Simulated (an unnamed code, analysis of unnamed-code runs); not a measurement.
# LiF (Fm-3m): Sn_Li, q = +1

Aim: the structure, spin and electronic states of Sn_Li in LiF (Fm-3m) with charge +1. The model is a cell of 64 host atoms with 1 Li taken out and 1 Sn put in.

Calculated with the unnamed code; plane-wave PAW DFT, r2SCAN; relaxation and single points of a defect supercell at fixed charge in a uniform background.

**1. Set-up**

The cell holds 64 atoms: 31 Li, 32 F and 1 Sn. Its edges and angles: a = 7.979 Å, b = 7.979 Å, c = 7.979 Å, α = 90.0°, β = 90.0°, γ = 90.0°. It derives from LiF (space group Fm-3m). Nearest the centre at fractional (0.500, 0.500, 0.500): Sn57 at 0.00 Å, F31 at 1.99 Å, F61 at 1.99 Å, F53 at 1.99 Å, F63 at 1.99 Å, F62 at 1.99 Å, F46 at 1.99 Å, Li12 at 2.82 Å. The cell carries charge +1.

Coordinates:

```xyz
64
Lattice="7.9793 0.0000 0.0000 0.0000 7.9793 0.0000 0.0000 0.0000 7.9793" Properties=species:S:1:pos:R:3 pbc="T T T"
Li    0.0000    0.0000    0.0000
Li    0.0000    1.9948    1.9948
Li    1.9948    0.0000    1.9948
Li    1.9948    1.9948    0.0000
F     0.0000    0.0000    1.9948
F     0.0000    1.9948    0.0000
F     1.9948    0.0000    0.0000
F     1.9948    1.9948    1.9948
Li    0.0000    0.0000    3.9896
Li    0.0000    1.9948    5.9845
Li    1.9948    0.0000    5.9845
Li    1.9948    1.9948    3.9896
F     0.0000    0.0000    5.9845
F     0.0000    1.9948    3.9896
F     1.9948    0.0000    3.9896
F     1.9948    1.9948    5.9845
Li    0.0000    3.9896    0.0000
Li    0.0000    5.9845    1.9948
Li    1.9948    3.9896    1.9948
Li    1.9948    5.9845    0.0000
F     0.0000    3.9896    1.9948
F     0.0000    5.9845    0.0000
F     1.9948    3.9896    0.0000
F     1.9948    5.9845    1.9948
Li    0.0000    3.9896    3.9896
Li    0.0000    5.9845    5.9845
Li    1.9948    3.9896    5.9845
Li    1.9948    5.9845    3.9896
F     0.0000    3.9896    5.9845
F     0.0000    5.9845    3.9896
F     1.9948    3.9896    3.9896
F     1.9948    5.9845    5.9845
Li    3.9896    0.0000    0.0000
Li    3.9896    1.9948    1.9948
Li    5.9845    0.0000    1.9948
Li    5.9845    1.9948    0.0000
F     3.9896    0.0000    1.9948
F     3.9896    1.9948    0.0000
F     5.9845    0.0000    0.0000
F     5.9845    1.9948    1.9948
Li    3.9896    0.0000    3.9896
Li    3.9896    1.9948    5.9845
Li    5.9845    0.0000    5.9845
Li    5.9845    1.9948    3.9896
F     3.9896    0.0000    5.9845
F     3.9896    1.9948    3.9896
F     5.9845    0.0000    3.9896
F     5.9845    1.9948    5.9845
Li    3.9896    3.9896    0.0000
Li    3.9896    5.9845    1.9948
Li    5.9845    3.9896    1.9948
Li    5.9845    5.9845    0.0000
F     3.9896    3.9896    1.9948
F     3.9896    5.9845    0.0000
F     5.9845    3.9896    0.0000
F     5.9845    5.9845    1.9948
Sn    3.9896    3.9896    3.9896
Li    3.9896    5.9845    5.9845
Li    5.9845    3.9896    5.9845
Li    5.9845    5.9845    3.9896
F     3.9896    3.9896    5.9845
F     3.9896    5.9845    3.9896
F     5.9845    3.9896    3.9896
F     5.9845    5.9845    5.9845
```

Screening for the image-charge correction: ε∞ = 2.09, ε0 = 9.00, computed on the host (DFPT, PBEsol, on the r2SCAN cell), and a cell off the functional's own equilibrium shifts the ionic part.

The cell's shortest repeat is 8.0 Å.

**2. Relaxation, r2SCAN**

Random displacements of about 0.05 Å break the site symmetry at the start, so that the relaxation can reach a distorted minimum if there is one. Forces are taken at the zone centre alone. The cell holds 1 electron fewer than the neutral one, with a uniform background that keeps it neutral on the whole.

The input, qp1.relax_smeared/input.yaml:

```yaml
crystal:
  lattice:
    - [3.98963446, 0.0, 0.0]
    - [0.0, 3.98963446, 0.0]
    - [0.0, 0.0, 3.98963446]
  atoms:
    - { symbol: Li, position: [0.0, 0.0, 0.0] }
    - { symbol: Li, position: [0.0, 0.5, 0.5] }
    - { symbol: Li, position: [0.5, 0.0, 0.5] }
    - { symbol: Li, position: [0.5, 0.5, 0.0] }
    - { symbol: F, position: [0.0, 0.0, 0.5] }
    - { symbol: F, position: [0.0, 0.5, 0.0] }
    - { symbol: F, position: [0.5, 0.0, 0.0] }
    - { symbol: F, position: [0.5, 0.5, 0.5] }
  supercell: [2, 2, 2]
  defects: [{ substitution: { at: 56, symbol: Sn } }]
total_charge: 1
basis:
  ecutwfc: 500
  xc_grid: 2
hamiltonian:
  xc: r2scan
kpoints:
  mp_grid: { grid: [1, 1, 1] }
scf:
  occupations: { method: fermi_dirac, width: 0.01 }
  max_iter: 60
output:
  forces: true
  charged_corrections: { epsilon: 2.09, static_epsilon: 9.0 }
relax:
  f_tol: 0.01
  max_steps: 80
  random_displacement: { amplitude: 0.05, seed: 4718 }
checkpoint:
  write: "../qp1.relax_smeared.run"
  compress: false
  write_wavefunctions: true
  write_every: 100000
```

The run is started by

```sh
dft run input.yaml --threads 4 --pin off --max-ram 14131MiB --backend cpu --events-out ev --progress --plain --runs-dir out
```

Numbers of over 12 decimals in the logs are rounded to 6 here.

Log:

```text
[... repeated set-up lines and file paths are left out, and long positions are rounded to six places ...]
Engine: dft, aarch64-unknown-linux-gnu
Pseudopotentials: kind: paw
Pseudopotential: Li, paw, valence charge 3, recommended cutoff 500 eV (meta_gga), Li.paw
Pseudopotential: F, paw, valence charge 7, recommended cutoff 500 eV (meta_gga), F.paw
Pseudopotential: Sn, paw, valence charge 14, recommended cutoff 500 eV (meta_gga), Sn.paw
Functional definition: r2SCAN
  parameter k0 = 0.174
  parameter k1 = 0.065
  parameter a1 = 4.9479
  exchange = r2scan_x(k0 = k0, k1 = k1, a1 = a1)
  correlation = r2scan_c
Crystal: 64 atoms, lattice volume = 508.030 Å³
Basis set: ecut = 500 eV, 12965 PW (Γ), exchange–correlation on 120×120×120 points (8 copies of the dense FFT grid, shifted against one another)
Bands: 229, of which v1, the nominal top of the filled ones, is band 165 counted from 1 (164 counted from 0)
Symmetry: 1 space group operations
k-points: 1
Non-local potential: Li, projectors of the file, l = 0: 3, l = 1: 2, l = 2: 1
Non-local potential: F, projectors of the file, l = 0: 2, l = 1: 2, l = 2: 1
Non-local potential: Sn, projectors of the file, l = 0: 2, l = 1: 2, l = 2: 2, l = 3: 2
PAW form: soft (Blöchl's): semilocal exchange-correlation on the pseudo side does not see the compensation charge
PAW frozen core: F, regenerated for the run's functional (the file was generated under x = pbe(κ = 0.804, μ = 0.219515), c = pbe(β = 0.066725))
PAW frozen core: Sn, regenerated for the run's functional (the file was generated under x = pbe(κ = 0.804, μ = 0.219515), c = pbe(β = 0.066725))
PAW one-centre angular grid: Li, 302 points (default); XC on 327 of its mesh's 2665 points in the sphere
PAW one-centre angular grid: F, 302 points (default); XC on 160 Gauss nodes
PAW one-centre angular grid: Sn, 590 points (default); XC on 249 of its mesh's 2787 points in the sphere
Initial density: superposition of atomic densities (neutral atoms scaled as one to the charged cell's electrons: chi_scale 0, normalization atom), corrected by the library's trained network
Initial wavefunctions: pseudopotential atomic-orbital guess
Functional: x = r2scan, c = r2scan; τ floored in thin density (d = 2e-4 eV/Å³)
SCF iter   1: F=—  HF=-38412.824107 eV  |F-HF|=—  |Δ(HF+E_count)|=         —  Δρ=1.62e-2  dr2=1.06e0  dr2_τ=1.37e0  ethr=1.77e-3  ⟨swp⟩=5.0  Hψ=900  notcnv=0  defer=47
preconditioner: auto → Resta (q_TF=auto, 2.539 Å⁻¹)  ε∞=2.8  [insulator: Δε(μ)=3.873 eV  Ē_g=17.239 eV  σ=0.010 eV  W_gap=1.00  n_scr=146 (ndim 8)  ℏωp=22.9 eV  f_vac=0.000  D(μ)=0.00/eV (n_scr^D=0)  ε∞_Penn≈2.8]
SCF iter   2: F=—  HF=-38413.974922 eV  |F-HF|=—  |Δ(HF+E_count)|=    1.15e0  Δρ=5.21e-3  dr2=7.91e-2  dr2_τ=1.80e-2  ethr=3.22e-4  ⟨swp⟩=3.0  Hψ=405  notcnv=0  defer=60
SCF iter   3: F=—  HF=-38413.985496 eV  |F-HF|=—  |Δ(HF+E_count)|=   1.06e-2  Δρ=2.34e-3  dr2=1.54e-2  dr2_τ=1.74e-3  ethr=2.40e-5  ⟨swp⟩=3.0  Hψ=278  notcnv=0  defer=60
SCF iter   4: F=—  HF=-38413.985312 eV  |F-HF|=—  |Δ(HF+E_count)|=   1.84e-4  Δρ=3.75e-4  dr2=3.91e-4  dr2_τ=7.81e-5  ethr=4.67e-6  ⟨swp⟩=2.0  Hψ=270  notcnv=0  defer=60
SCF iter   5: F=—  HF=-38413.985193 eV  |F-HF|=—  |Δ(HF+E_count)|=   1.20e-4  Δρ=1.33e-4  dr2=5.10e-5  dr2_τ=9.24e-6  ethr=1.18e-7  ⟨swp⟩=2.0  Hψ=303  notcnv=0  defer=60
SCF iter   6: F=—  HF=-38413.985214 eV  |F-HF|=—  |Δ(HF+E_count)|=   2.16e-5  Δρ=3.68e-5  dr2=4.28e-6  dr2_τ=6.19e-7  ethr=1.55e-8  ⟨swp⟩=2.0  Hψ=363  notcnv=0  defer=60
SCF iter   7: F=-38413.985215 eV  HF=-38413.985215 eV  |F-HF|=6.23e-8  |Δ(HF+E_count)|=   4.25e-7  Δρ=8.37e-6  dr2=2.63e-7  dr2_τ=3.26e-8  ethr=7.58e-10  ⟨swp⟩=4.0  Hψ=628  notcnv=0
SCF 1 converged in 7 iterations: F = -38413.985215 eV  dr2 = 2.63e-7
  greatest PAW one-centre occupation: 0.999 electrons in one spin orbital (limit 2), on the Li atom at site 26 (counted from 0), in its partial waves of l = 0
relax step   1: F+E_penalty+E_count = -38413.98521488 eV  Δ(F+E_penalty+E_count) = +0.000e0 eV  max|allowed force component| = 6.247e0 eV/Å  Δτ_max = 0.0000 Å  (7 SCF iters, dr2 threshold 2.50e-6 eV, accepted)
[... the SCF cycles and remarks between the steps are left out from here to the last step ...]
relax step   2: F+E_penalty+E_count = -38418.14972194 eV  Δ(F+E_penalty+E_count) = -4.165e0 eV  max|allowed force component| = 1.765e0 eV/Å  Δτ_max = 0.1724 Å  (6 SCF iters, dr2 threshold 1.00e-4 eV, accepted)
relax step   3: F+E_penalty+E_count = -38419.19553452 eV  Δ(F+E_penalty+E_count) = -1.046e0 eV  max|allowed force component| = 6.074e-2 eV/Å  Δτ_max = 0.1304 Å  (7 SCF iters, dr2 threshold 1.00e-4 eV, accepted)
relax step   4: F+E_penalty+E_count = -38419.19553534 eV  Δ(F+E_penalty+E_count) = -8.218e-7 eV  max|allowed force component| = 6.124e-2 eV/Å  Δτ_max = 0.0000 Å  (4 SCF iters, accepted)
relax step   5: F+E_penalty+E_count = -38419.20107730 eV  Δ(F+E_penalty+E_count) = -5.542e-3 eV  max|allowed force component| = 2.272e-1 eV/Å  Δτ_max = 0.2000 Å  (8 SCF iters, dr2 threshold 2.34e-7 eV, accepted)
relax step   6: F+E_penalty+E_count = -38419.24182241 eV  Δ(F+E_penalty+E_count) = -4.075e-2 eV  max|allowed force component| = 1.401e-1 eV/Å  Δτ_max = 0.1252 Å  (6 SCF iters, dr2 threshold 5.16e-5 eV, accepted)
relax step   7: F+E_penalty+E_count = -38419.24669607 eV  Δ(F+E_penalty+E_count) = -4.874e-3 eV  max|allowed force component| = 2.446e-2 eV/Å  Δτ_max = 0.0328 Å  (5 SCF iters, dr2 threshold 7.47e-6 eV, accepted)
SCF iter   1: F=—  HF=-38419.246069 eV  |F-HF|=—  |Δ(HF+E_count)|=         —  Δρ=6.06e-4  dr2=1.90e-3  dr2_τ=1.21e-2  ethr=6.20e-6  ⟨swp⟩=5.0  Hψ=608  notcnv=0  defer=60
SCF iter   2: F=—  HF=-38419.247039 eV  |F-HF|=—  |Δ(HF+E_count)|=   9.70e-4  Δρ=2.45e-4  dr2=1.29e-4  dr2_τ=2.70e-5  ethr=5.75e-7  ⟨swp⟩=3.0  Hψ=403  notcnv=0  defer=60
SCF iter   3: F=—  HF=-38419.247068 eV  |F-HF|=—  |Δ(HF+E_count)|=   2.83e-5  Δρ=1.03e-4  dr2=2.77e-5  dr2_τ=3.90e-6  ethr=3.92e-8  ⟨swp⟩=2.0  Hψ=301  notcnv=0  defer=60
SCF iter   4: F=—  HF=-38419.246943 eV  |F-HF|=—  |Δ(HF+E_count)|=   1.25e-4  Δρ=3.06e-5  dr2=2.90e-6  dr2_τ=3.96e-7  ethr=8.41e-9  ⟨swp⟩=2.0  Hψ=306  notcnv=0  defer=60
SCF iter   5: F=—  HF=-38419.246944 eV  |F-HF|=—  |Δ(HF+E_count)|=   8.94e-7  Δρ=9.62e-6  dr2=2.39e-7  dr2_τ=1.73e-8  ethr=8.78e-10  ⟨swp⟩=2.0  Hψ=303  notcnv=0  defer=60
SCF iter   6: F=-38419.246944 eV  HF=-38419.246944 eV  |F-HF|=1.11e-9  |Δ(HF+E_count)|=   5.16e-8  Δρ=1.75e-6  dr2=1.01e-8  dr2_τ=1.15e-9  ethr=3.03e-11  ⟨swp⟩=5.0  Hψ=661  notcnv=0
SCF 8 converged in 6 iterations: F = -38419.246944 eV  dr2 = 1.01e-8
relax step   8: F+E_penalty+E_count = -38419.24694397 eV  Δ(F+E_penalty+E_count) = -2.479e-4 eV  max|allowed force component| = 1.672e-3 eV/Å  Δτ_max = 0.0058 Å  (6 SCF iters, accepted)
NSCF: frozen V_eff on 1 k-points
the band table was solved once a step of the walk had ended and its energy, with any forces and stress, was formed, with the checks that follow a solve (956 applications of the Hamiltonian). They found nothing against the state; [...]
iter 1 solved again at ethr=3.06e-12 eV; its pass at ethr=3.10e-3 eV (dr2=1.01e-8 eV) is discarded
SCF iter   1: F=—  HF=-38419.246944 eV  |F-HF|=—  |Δ(HF+E_count)|=         —  Δρ=1.75e-6  dr2=1.01e-8  dr2_τ=1.15e-9  ethr=3.06e-12  ⟨swp⟩=2.0  Hψ=758  notcnv=0
SCF iter   2: F=-38419.246944 eV  HF=-38419.246944 eV  |F-HF|=1.00e-9  |Δ(HF+E_count)|=   1.08e-9  Δρ=7.08e-7  dr2=1.94e-9  dr2_τ=2.71e-10  ethr=3.06e-12  ⟨swp⟩=3.0  Hψ=495  notcnv=0
SCF 9 converged in 2 iterations: F = -38419.246944 eV  dr2 = 1.94e-9
NSCF: frozen V_eff on 1 k-points
the band table was solved once a step of the walk had ended and its energy, with any forces and stress, was formed, with the checks that follow a solve (761 applications of the Hamiltonian). They found nothing against the state; [...]
SCF converged after 2 iterations
Free energy (F): -38419.246944 eV
Harris-Foulkes:  -38419.246944 eV  (|F-HF|=1.00e-9)
Internal energy: -38419.246944 eV  (E = F + TS)
E sigma→0 (E₀):  -38419.246944 eV
Fermi energy:    7.461496 eV
--- Per-component energies (eV) ---
  E_band       = -3934.785862
  E_kinetic    = 7613.571252
  E_local      = -20836.806682  (includes V_loc(G=0)·N_el)
  E_nonlocal   = 1270.776704
  E_hartree    = 7568.267172
  E_xc         = -3280.110144
  E_vxc        = -4351.650477  (∫ρ·V_xc dr)
  E_paw        = -11335.560553  (= ΣΔE_a)
  E_vpaw       = -3080.071098  (= ΣTr[D̂ρ^β])
  E_aug_tail   = 0.032759  (compensation charges beyond the density's cutoff)
  E_vtau       = 312.827346  (kinetic-family band-sum trace: ∫τ·v_τ [+ j·A + Jᵃ·Aᵃ] dr)
  E_ewald      = -19419.148244
  E_core_change = -0.269209  (= ΣΔE_core)
  E_smearing   = -0.000000  (= −TS)
  E_closure    = 0.000000  (closes the sum)
  E_deformation_potential = 16.558734  (in the stress; not in F)
  Σ components = -38419.246944   (vs F -38419.246944, Δ=0.00e0)
--- Forces (eV/Å), atoms counted from 1 ---
  atom   1  Li     0.00012131    -0.00033998    -0.00020138
  atom   2  Li     0.00025843     0.00037157     0.00055833
  [... 9 atoms left out ...]
  atom  12  Li    -0.00010723    -0.00051605     0.00017306
  [... 18 atoms left out ...]
  atom  31  F     -0.00062368     0.00012219     0.00042833
  [... 2 atoms left out ...]
  atom  34  Li     0.00075701     0.00016110     0.00024345
  [... 7 atoms left out ...]
  atom  42  Li    -0.00013781     0.00023681    -0.00029787
  [... 3 atoms left out ...]
  atom  46  F     -0.00041267    -0.00039848     0.00010369
  [... 6 atoms left out ...]
  atom  53  F     -0.00042740    -0.00009682     0.00007961
  [... 3 atoms left out ...]
  atom  57  Sn    -0.00174891    -0.00018492    -0.00008734
  [... 3 atoms left out ...]
  atom  61  F      0.00015201     0.00030295    -0.00060824
  atom  62  F      0.00006335    -0.00034530     0.00056872
  atom  63  F     -0.00180206     0.00006253     0.00047058
  [... 1 atom left out ...]
  max |Σ_I F_I| component: 1.02e-2 eV/Å
--- Charged-cell corrections in eV (Makov–Payne, q = +1.000 e, ε = 9.000) ---
  F (periodic)     = -38419.246944  (uncorrected; the corrections below are reported, never added to it)
  E_corr1          = +0.284460  (monopole, q²α_M/2εL)
  F Makov-Payne    = -38418.962484  (F + E_corr1; no measured alignment; for a localised charge, not one spread in a band: unchecked)
  no potential alignment in this run, which stands beside a crystal: run the host's input off dft write-host-input, and read the two finished runs by dft place-levels (neither reads a slab, a wire or a sheet, whose cell leaves a vacuum)
--- Band table (eV) ---
  k-point 0: bands = ["-40.7606", "-40.7534", "-40.7520", "-40.5244", [... 221 left out ...] "20.0819", "20.0843", "20.1561", "20.1628"]
--- Relaxed structure (8 steps of the walk, 8 accepted, 0 SCFs on fresh bases) ---
  F+E_penalty+E_count = -38419.24694397 eV   max|allowed force component| = 1.672e-3 eV/Å
  atoms:
    - { symbol: Li, position: [0.001960, -0.000444, -0.001004] }
    - { symbol: Li, position: [-0.000397, 0.247555, 0.247003] }
    [... 9 atoms left out ...]
    - { symbol: Li, position: [0.230782, 0.239989, 0.496218] }
    [... 18 atoms left out ...]
    - { symbol: F, position: [0.209432, 0.483902, 0.483270] }
    [... 2 atoms left out ...]
    - { symbol: Li, position: [0.503106, 0.239862, 0.239331] }
    [... 7 atoms left out ...]
    - { symbol: Li, position: [0.504681, 0.239929, 0.770628] }
    [... 3 atoms left out ...]
    - { symbol: F, position: [0.507365, 0.239486, 0.493344] }
    [... 6 atoms left out ...]
    - { symbol: F, position: [0.507339, 0.493931, 0.239024] }
    [... 3 atoms left out ...]
    - { symbol: Sn, position: [0.486887, 0.515384, 0.514921] }
    [... 3 atoms left out ...]
    - { symbol: F, position: [0.517383, 0.483509, 0.792645] }
    - { symbol: F, position: [0.517349, 0.793082, 0.482930] }
    - { symbol: F, position: [0.762750, 0.493789, 0.493214] }
    [... 1 atom left out ...]
```

The job ended after 44 s (4 threads of Arm Neoverse V2, shared host; peak memory 0.9 GiB; 2.7 min of CPU time).

The steps of the relaxation:

```csv
step,energy less that of the first step (eV),largest force component (eV/Å)
1,0.0000,6.2470
2,-4.1645,1.7646
3,-5.2103,0.0607
4,-5.2103,0.0612
5,-5.2159,0.2272
6,-5.2566,0.1401
7,-5.2615,0.0245
8,-5.2617,0.0017
```

The atoms that moved most (Å, from the sites as typed, ahead of the random displacement, the mean shift of all atoms taken out):

```csv
atom,dx,dy,dz,length
F61,0.132,-0.138,0.339,0.389
F62,0.132,0.338,-0.138,0.388
F31,-0.330,-0.134,-0.135,0.381
Li58,0.029,0.144,0.144,0.206
Li27,-0.141,-0.030,0.145,0.205
Li28,-0.142,0.144,-0.031,0.204
Sn57,-0.111,0.117,0.117,0.199
Li42,0.031,-0.086,0.163,0.187
```

The largest force component ends at 0.0017 eV/Å, within the tolerance of 0.01 eV/Å. The energy fell by 5.26 eV, counted from the randomly displaced start.

Neighbours of Sn57 at the end:

```csv
atom,distance (Å)
F53,2.214
F46,2.214
F63,2.215
F31,2.242
F62,2.244
F61,2.244
Li58,2.863
Li27,2.865
Li28,2.866
```

(Part 1 of 2 ends here.)

[Logs are printed without paths, hosts, clocks, repeated set-up lines and the standing remarks that a program may print on its own settings, such as how far it seeks lower states.]

[Hosts, paths, dates, database ids (printed as entryN), source tags and the programs' standing remarks are cut or masked in the printed files.]

[A defect's name tells the site on which it was built; relaxed atoms can leave that site.]

[For some hosts the program warned that the k-mesh of the response run may be too coarse for force constants and the static dielectric constant; such warnings are not shown here.]
